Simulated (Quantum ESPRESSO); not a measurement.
# Monolayer H-WS2: surface electronic structure, part 2 of 2

How far below the vacuum do the levels of monolayer H-WS2 lie, and where along the normal do they sit?

From the literature, measured:
- Spin–orbit splitting, valence band splitting at K: 0.42 eV (k-resolved PEEM (microARPES), EDC fits; transferred single layer on hBN flake, annealed in UHV). “Imaging microscopic electronic contrasts at the interface of single-layer WS2 with oxide and boron nitride substrates”, 2019, arxiv:1903.10400.
- Band energy, valence band maximum at K above the local valence band maximum at Gamma: 0.2 eV (k-resolved PEEM (microARPES), EDC fits; transferred single layer; same offset found on SiO2, TiO2 and hBN; one value quoted for all three substrates (hBN, SiO2, TiO2); bands strongly broadened on the oxides). “Imaging microscopic electronic contrasts at the interface of single-layer WS2 with oxide and boron nitride substrates”, 2019, arxiv:1903.10400.
- Band energy, upper spin-split valence band maximum at K against Fermi level: -1.29 eV (spin-resolved ARPES; single-orientation single layer on Au(111), about 45% coverage; 300 K; Energy relative to Fermi level, set by the Au(111) substrate contact; not intrinsic to the freestanding layer). “Spin structure of K valleys in single-layer WS2 on Au(111)”, 2018, arxiv:1807.11235.

Quantum ESPRESSO 7.5; DFT, PBEsol, plane waves, ultrasoft GBRV pseudopotentials, scalar-relativistic (the session's first sound run).

So far, gap on the k-mesh (eV): step 2 (the crystal that the slab is cut from) 1.30; step 3 (relaxation) 1.97.

## 7. Bands by layer

The bands are solved at chosen points on the fixed potential, and their plane-wave coefficients give each state's share by layer.

bands.in reads:

```
&control
  calculation = 'bands'
  prefix = 'pes'
  outdir = './tmp'
  pseudo_dir = './pp'
  verbosity = 'high'
/
&system
  ibrav = 0
  nat = 3
  ntyp = 2
  ecutwfc = 40.0
  ecutrho = 200.0
  occupations = 'smearing'
  nbnd = 21
  smearing = 'fd'
  degauss = 0.00147
/
&electrons
  conv_thr = 1.8e-08
  mixing_beta = 0.3
  electron_maxstep = 120
  mixing_mode = 'local-TF'
  diago_full_acc = .true.
/
ATOMIC_SPECIES
S 32.0600 s_pbesol_v1.4.uspp.F.UPF
W 183.8400 w_pbesol_v1.2.uspp.F.UPF
CELL_PARAMETERS angstrom
 3.115323030 -0.000000000 0.000000000
 -1.557661520 2.697948890 0.000000000
 0.000000000 0.000000000 18.127251890
ATOMIC_POSITIONS crystal
S 0.666666670 0.333333330 0.587055030
W 0.333333330 0.666666670 0.500067130
S 0.666666670 0.333333330 0.413079490
K_POINTS crystal
48
 0.33333333 0.33333333 0.00000000 1
 0.31666667 0.31666667 0.00000000 1
 0.30000000 0.30000000 0.00000000 1
 0.28333333 0.28333333 0.00000000 1
 0.26666667 0.26666667 0.00000000 1
 0.25000000 0.25000000 0.00000000 1
 ! [... 40 more points ...]
 0.36666667 0.26666667 0.00000000 1
 0.35000000 0.30000000 0.00000000 1
```

Run with:

```bash
> OMP_NUM_THREADS=1 mpirun -n 4 pw.x -nk 4 -in bands.in > bands.out
```

It took 18 s on 4 MPI ranks of Arm Neoverse V2, shared host.

A(k,E), total over k along the path and E. Zero: valence-band maximum.

Values in eV⁻¹, 12 rows by 16 columns, each cell a mean:
```
0.1 0.4 1.1 0.9 0.2 1.2 1.8 1.7 0.6 0.2 0.9 1.0 2.0 1.2 0.8 0.1
1.0 1.1 0.4 0.2 1.1 0.5 0.2 0.2 0.9 1.0 0.9 1.1 1.4 2.0 1.7 1.0
1.0 1.3 1.7 1.9 1.9 3.2 4.0 4.0 2.6 2.0 1.6 2.0 1.6 1.2 1.1 1.0
0.9 0.7 0.9 0.9 1.1 0.3 0.1 0.1 0.7 1.0 0.6 0.1 0.0 0.0 0.4 0.9
0.0 0.0 0.0 0.0 0.0 0.0 0.0 0.0 0.0 0.0 0.0 0.0 0.0 0.0 0.0 0.0
1.1 0.3 0.0 0.0 0.1 0.7 1.0 0.9 0.4 0.0 0.0 0.0 0.0 0.1 0.6 1.0
0.1 0.6 1.0 1.6 2.0 1.1 0.5 0.6 1.2 1.1 1.0 1.8 1.9 1.0 0.4 0.1
0.2 1.0 0.9 1.3 1.0 1.3 2.3 1.7 1.9 2.2 1.9 1.2 1.0 1.8 0.7 0.2
1.1 0.3 0.9 0.5 1.4 2.4 2.5 2.8 1.5 0.9 0.9 0.6 0.4 0.4 1.1 1.1
1.8 2.5 1.3 1.7 1.4 0.5 0.1 0.2 1.4 1.0 0.2 0.6 0.8 1.0 1.3 1.7
1.1 0.3 1.6 1.2 0.3 0.0 0.0 0.0 0.1 0.9 1.8 1.7 1.2 1.0 0.9 1.1
1.9 1.9 1.1 1.0 1.0 0.3 0.0 0.0 0.7 1.1 1.0 0.5 0.9 1.0 1.6 1.9
```
Columns: k along the path (Å⁻¹) from 0 to 3.18; rows upwards: E (eV) from -6.18 to 5.38.

A(k,E), top over k along the path and E. Zero: valence-band maximum.

Values in eV⁻¹, 12 rows by 16 columns, each cell a mean:
```
0.01 0.07 0.22 0.22 0.04 0.25 0.46 0.40 0.11 0.04 0.22 0.26 0.46 0.27 0.13 0.01
0.14 0.10 0.04 0.05 0.26 0.12 0.05 0.05 0.21 0.24 0.20 0.22 0.25 0.34 0.28 0.14
0.25 0.28 0.27 0.33 0.43 0.85 1.12 1.09 0.63 0.43 0.27 0.23 0.12 0.08 0.15 0.25
0.05 0.08 0.18 0.22 0.31 0.07 0.02 0.03 0.18 0.23 0.12 0.01 0.01 0.01 0.02 0.04
0.01 0.00 0.01 0.01 0.01 0.01 0.01 0.01 0.01 0.01 0.01 0.00 0.00 0.00 0.00 0.01
0.12 0.04 0.01 0.01 0.03 0.15 0.22 0.20 0.07 0.01 0.01 0.01 0.01 0.02 0.08 0.12
0.01 0.08 0.16 0.35 0.51 0.27 0.09 0.15 0.28 0.20 0.18 0.41 0.46 0.18 0.06 0.01
0.07 0.33 0.31 0.36 0.20 0.29 0.49 0.36 0.44 0.57 0.51 0.36 0.31 0.57 0.22 0.06
0.34 0.08 0.23 0.12 0.31 0.43 0.41 0.48 0.29 0.20 0.19 0.15 0.10 0.13 0.34 0.34
0.56 0.73 0.35 0.44 0.28 0.07 0.01 0.03 0.24 0.25 0.05 0.12 0.17 0.24 0.40 0.54
0.29 0.09 0.42 0.28 0.05 0.01 0.00 0.00 0.01 0.18 0.51 0.46 0.30 0.23 0.21 0.28
0.51 0.49 0.26 0.21 0.22 0.06 0.00 0.01 0.16 0.23 0.22 0.14 0.29 0.30 0.44 0.51
```
Columns: k along the path (Å⁻¹) from 0 to 3.18; rows upwards: E (eV) from -6.18 to 5.38.

A(k,E), middle over k along the path and E. Zero: valence-band maximum.

Ten even steps from '_' (0.00 eV⁻¹) to '@' (1.73 eV⁻¹), each cell a mean:
```
______::::..________________________________::++==......____
__________..::..____________________..::::..::::::::..______
==++--__________::______________..::..__..::::..::::::**++==
__..++@@##..______....______..::..__..::..__--==++****--..__
......__::**##==--==**@@%%@@##++==--....**@@@@##****==__....
__--==--..__..::====::______..----==####==__________::++--__
++::____..------::________________..____________________::++
____________________________________________________________
____________________________________________________________
____________________________________________________________
++**::____________....::::::::..____________________..--++++
____::====--------..__________..--::____________::----..____
__________......____..........____..======++====..__________
____________________..::--::....__::--::____________________
....________::::====........__--++--________..__......____..
________..______..::==@@%%@@++::____....____________________
______..____......::==______==--..______............__..____
::::::..........::::__________::--..____________________::::
....::::::--::--..________________--::::::::------::--::::..
..______......________________________....________________..
______..__::::::__________________..::______________________
....::..::____..--::__________..--::..::::____________::....
```
Columns: k along the path (Å⁻¹) from 0 to 3.18; rows upwards: E (eV) from -6.18 to 5.38.

Peaks of A(k,E) at the labelled points: for each region the eleven nearest the zero at most, each over 6 % of that point's highest, and the highest may be left out; weight and spread sum the levels within three half widths or 0.3 eV, so near peaks share levels. Peaks of the spectral function, the first 40 of 84 rows:

```tsv
point	weight on	E (eV)	A (1/eV)	weight near the peak	rms spread of levels (eV)
K	total	-6.04	6.416	1	0
K	total	-5.56	6.418	1	0
K	total	-4.68	6.424	1	0
K	total	-3.92	6.308	1	0
K	total	-3.4	6.392	1	0
K	total	-2.5	6.387	1	0
K	total	0	6.343	1	0
K	total	2.08	6.374	1	0
K	total	3.22	6.347	1	0
K	total	4.2	6.397	1	0
K	top	-6.04	1.525	0.237	0
K	top	-5.56	1.894	0.296	0
K	top	-4.68	1.731	0.269	0
K	top	-3.92	1.669	0.263	0
K	top	-3.4	2.455	0.386	0
K	top	-2.5	1.919	0.3	0
K	top	0	0.731	0.115	0
K	top	2.08	0.242	0.037	0
K	top	3.22	1.712	0.271	0
K	top	4.2	0.914	0.142	0
K	middle	-6.04	0.806	0.126	0
K	middle	-5.56	0.53	0.082	0
K	middle	-4.68	1.143	0.178	0
K	middle	-3.92	1.875	0.301	0
K	middle	-3.4	0.245	0.035	0
K	middle	-2.5	0.801	0.125	0
K	middle	0	3.844	0.607	0
K	middle	2.08	3.57	0.561	0
K	middle	3.22	1.523	0.238	0
K	middle	4.2	3.421	0.536	0
Γ	total	-2.8	12.73	2	0
Γ	total	-2.32	6.438	1	0
Γ	total	-1.5	12.7	2	0
Γ	total	-0.26	6.36	1	0
Γ	total	3.06	14.11	4	0.073
Γ	total	3.2	14.09	4	0.073
Γ	total	4.94	6.545	1	0
Γ	total	5.32	6.761	2	0.12
Γ	top	-2.8	1.467	0.228	0
Γ	top	-2.32	1.954	0.309	0
```

States with weight above 0.08 nearest the zero at K of the zone, within the window kept, -6.5 to 5.4 eV (levels that the program groups as degenerate share a row):

```tsv
E (eV)	weight, total	weight, top	weight, middle
-6.03	1.00	0.24	0.13
-5.56	1.00	0.30	0.08
-4.68	1.00	0.27	0.18
-3.92	1.00	0.26	0.30
-3.39	1.00	0.39	0.04
-2.49	1.00	0.30	0.12
0.00	1.00	0.12	0.61
2.08	1.00	0.04	0.56
3.22	1.00	0.27	0.24
4.20	1.00	0.14	0.54
```

States with weight above 0.08 nearest the zero at Γ of the zone, within the window kept, -6.5 to 5.4 eV (levels that the program groups as degenerate share a row):

```tsv
E (eV)	weight, total	weight, top	weight, middle
-2.80	2.00	0.23	0.98
-2.31	1.00	0.31	0.06
-1.49	2.00	0.39	0.39
-0.26	1.00	0.21	0.24
3.06	2.00	0.50	0.38
3.21	2.00	0.62	0.56
4.94	1.00	0.21	0.03
5.33	1.00	0.32	0.01
```

States with weight above 0.08 nearest the zero at M of the zone, within the window kept, -6.5 to 5.4 eV (levels that the program groups as degenerate share a row):

```tsv
E (eV)	weight, total	weight, top	weight, middle
-4.58	1.00	0.23	0.33
-3.42	1.00	0.21	0.17
-2.27	1.00	0.32	0.10
-1.10	1.00	0.33	0.08
-0.99	1.00	0.17	0.36
3.15	1.00	0.03	0.79
3.49	1.00	0.14	0.43
4.07	1.00	0.21	0.19
4.89	1.00	0.27	0.25
5.25	1.00	0.19	0.42
```

## 8. With spin–orbit coupling: self-consistent run

This step: DFT, PBEsol, plane waves, norm-conserving PseudoDojo pseudopotentials, with spin-orbit coupling (Quantum ESPRESSO 7.5).

Spin–orbit coupling splits and shifts levels of heavy atoms, so the bands are solved again with spinors.

scf.in reads:

```
&control
  calculation = 'scf'
  prefix = 'pes'
  outdir = './tmp'
  pseudo_dir = './pp'
  tprnfor = .true.
/
&system
  ibrav = 0
  nat = 3
  ntyp = 2
  ecutwfc = 74.0
  ecutrho = 296.0
  occupations = 'smearing'
  nbnd = 42
  smearing = 'fd'
  degauss = 0.00147
  noncolin = .true.
  lspinorb = .true.
/
&electrons
  conv_thr = 1.8e-08
  mixing_beta = 0.3
  electron_maxstep = 120
  mixing_mode = 'local-TF'
/
ATOMIC_SPECIES
S 32.0600 S.upf
W 183.8400 W.upf
CELL_PARAMETERS angstrom
 3.115323030 -0.000000000 0.000000000
 -1.557661520 2.697948890 0.000000000
 0.000000000 0.000000000 18.127251890
ATOMIC_POSITIONS crystal
S 0.666666670 0.333333330 0.587055030
W 0.333333330 0.666666670 0.500067130
S 0.666666670 0.333333330 0.413079490
K_POINTS automatic
12 12 1 0 0 0
```

Run with:

```bash
> OMP_NUM_THREADS=1 mpirun -n 4 pw.x -nk 4 -in scf.in > scf.out
```

Wall time 2.3 min (4 MPI ranks); 9.1 min of CPU time.

This step gave:

```
free energy       : -2669.6767 eV
Fermi energy      : 1.072 eV
gap on the k-mesh : 1.629 eV
```

## 9. With spin–orbit coupling: planar potential

pp.in reads:

```
&inputpp
  prefix = 'pes'
  outdir = './tmp'
  filplot = 'v.dat'
  plot_num = 11
/
```

average.in reads:

```
1
v.dat
1.0
400
3
3.779
```

Run with:

```bash
> OMP_NUM_THREADS=1 pp.x -in pp.in > pp.out
> OMP_NUM_THREADS=1 average.x < average.in > average.out
```

Wall time 1.6 s (1 MPI rank).

Numbers from this step:

- ionisation potential, upper face: 5.481 eV
- upper vacuum level less the lowest empty level (Kohn–Sham affinity): 3.853 eV
- ionisation potential, lower face: 5.481 eV

From the valence-band maximum. Table of planar mean, electrostatic potential by z:

z (Å), planar mean, electrostatic potential (eV) and a bar from the least value:
```
        0        5.5 ##############################
        1        5.5 ##############################
        2        5.5 ##############################
        3        5.5 ##############################
        4        5.5 ##############################
        5        5.5 ##############################
        6        5.0 ##############################
        7       -5.0 #######################
        8       -7.9 #####################
        9      -37.7 
       10       -6.7 ######################
       11       -8.6 ####################
       12        4.8 ##############################
       13        5.4 ##############################
       14        5.5 ##############################
       15        5.5 ##############################
       16        5.5 ##############################
       17        5.5 ##############################
       18        5.5 ##############################
```

## 10. With spin–orbit coupling

The bands are solved at chosen points on the fixed potential.

bands.in, as its differences from that of step 7:

```diff
@@ -11,8 +11,10 @@
   ntyp = 2
-  ecutwfc = 40.0
-  ecutrho = 200.0
+  ecutwfc = 74.0
+  ecutrho = 296.0
   occupations = 'smearing'
-  nbnd = 21
+  nbnd = 42
   smearing = 'fd'
   degauss = 0.00147
+  noncolin = .true.
+  lspinorb = .true.
 /
@@ -26,4 +28,4 @@
 ATOMIC_SPECIES
-S 32.0600 s_pbesol_v1.4.uspp.F.UPF
-W 183.8400 w_pbesol_v1.2.uspp.F.UPF
+S 32.0600 S.upf
+W 183.8400 W.upf
 CELL_PARAMETERS angstrom
@@ -37,3 +39,3 @@
 K_POINTS crystal
-48
+61
  0.33333333 0.33333333 0.00000000 1
@@ -44,4 +46,4 @@
  0.25000000 0.25000000 0.00000000 1
- ! [... 40 more points ...]
- 0.36666667 0.26666667 0.00000000 1
- 0.35000000 0.30000000 0.00000000 1
+ ! [... 53 more points ...]
+ 0.34166667 0.31666667 0.00000000 1
+ 0.33333333 0.33333333 0.00000000 1
```

Run with:

```bash
> OMP_NUM_THREADS=1 mpirun -n 4 pw.x -nk 4 -in bands.in > bands.out
```

Elapsed: 4.8 min, on 4 MPI ranks; 19 min of CPU time.

Numbers from this step:

| Property | Result |
| --- | --- |
| gap on the path | 1.629 eV |
| least direct gap on the path | 1.822 eV |
| valence top on path | 3.00e-4 eV |

The electronic bands at the labelled points (eV, zero at the valence-band maximum; v1 is the highest filled band, c1 the lowest empty one):

```tsv
point	v4	v3	v2	v1	c1	c2	c3	c4
K	-2.74	-2.67	-0.40	0.00	1.82	1.87	3.01	3.05
halfway	-1.61	-1.55	-1.22	-0.99	1.63	1.86	2.69	2.69
Γ	-1.59	-1.59	-0.43	-0.43	2.77	2.77	2.82	2.82
halfway	-1.91	-1.91	-1.17	-1.17	2.01	2.01	2.51	2.51
M	-1.43	-1.43	-1.09	-1.09	2.85	2.85	3.32	3.32
halfway	-2.47	-2.46	-0.81	-0.47	2.46	2.65	3.30	3.54
K	-2.74	-2.67	-0.40	0.00	1.82	1.87	3.01	3.05
```

On this path the gap is indirect, 1.63 eV, with the valence top at K and the conduction bottom between K and Γ. The least direct gap is 1.82 eV.

## 11. What came out

| Property | Result |
| --- | --- |
| ionisation potential | 5.69 eV |
| electron affinity (Kohn–Sham) | 3.73 eV |

In words: The valence top of monolayer H-WS2 lies 5.69 eV below the vacuum and the lowest empty level 3.73 eV without spin–orbit coupling (5.48 and 3.85 eV with it). The gap on the path is indirect, from K to a point between K and Γ; with spin–orbit coupling it is indirect, from K to a point between K and Γ, 1.63 eV. The scalar-relativistic gap is 0.66 eV wider than in the crystal as given, the usual direction, since the bands that disperse along the stacking narrow in few sheets; relaxation of the sheet may add to it. At 21.2 eV the valence spectrum has its highest listed peaks within 10.8 eV at 0.8 eV (W 5d), 2.1 eV (W 5d), 3.5 eV (W 5d), 4.4 eV (W 5d) and 5.7 eV (W 5d). At 1486.7 eV the valence spectrum has its highest listed peaks within 13 eV at 0.8 eV (W 5d), 2.1 eV (W 5d), 3.5 eV (W 5d), 4.4 eV (W 5d) and 12.7 eV (S 3s). The shell named is the one with most of the intensity, cross sections included, not always the one with most states there. Against experiment, the spin–orbit splitting of the valence top at K is 0.40 eV here and 0.42 eV measured (“Imaging microscopic electronic contrasts at the interface of single-layer WS2 with oxide and boron nitride substrates”, 2019, arxiv:1903.10400), alike to 0.05 eV. Against experiment, the valence top at K less that at Γ, with spin–orbit coupling, is 0.43 eV here and 0.20 eV measured (“Imaging microscopic electronic contrasts at the interface of single-layer WS2 with oxide and boron nitride substrates”, 2019, arxiv:1903.10400), 0.23 eV higher in the calculation. The measured sheets lay on substrates, which the free-standing cell leaves out. The affinity uses the Kohn–Sham gap, which is too small, so the true affinity is lower and the true ionisation potential usually higher.

[Logs are printed without paths, hosts, clocks, repeated set-up lines and the standing remarks that a program may print on its own settings, such as how far it seeks lower states.]

[Hosts, paths, dates, database ids (printed as entryN), source tags and the programs' standing remarks are cut or masked in the printed files.]

[Maps of the electrostatic potential energy from the unnamed code leave out the sawtooth potential of an applied field or a dipole correction, so their vacuum need not be flat; work functions include it.]
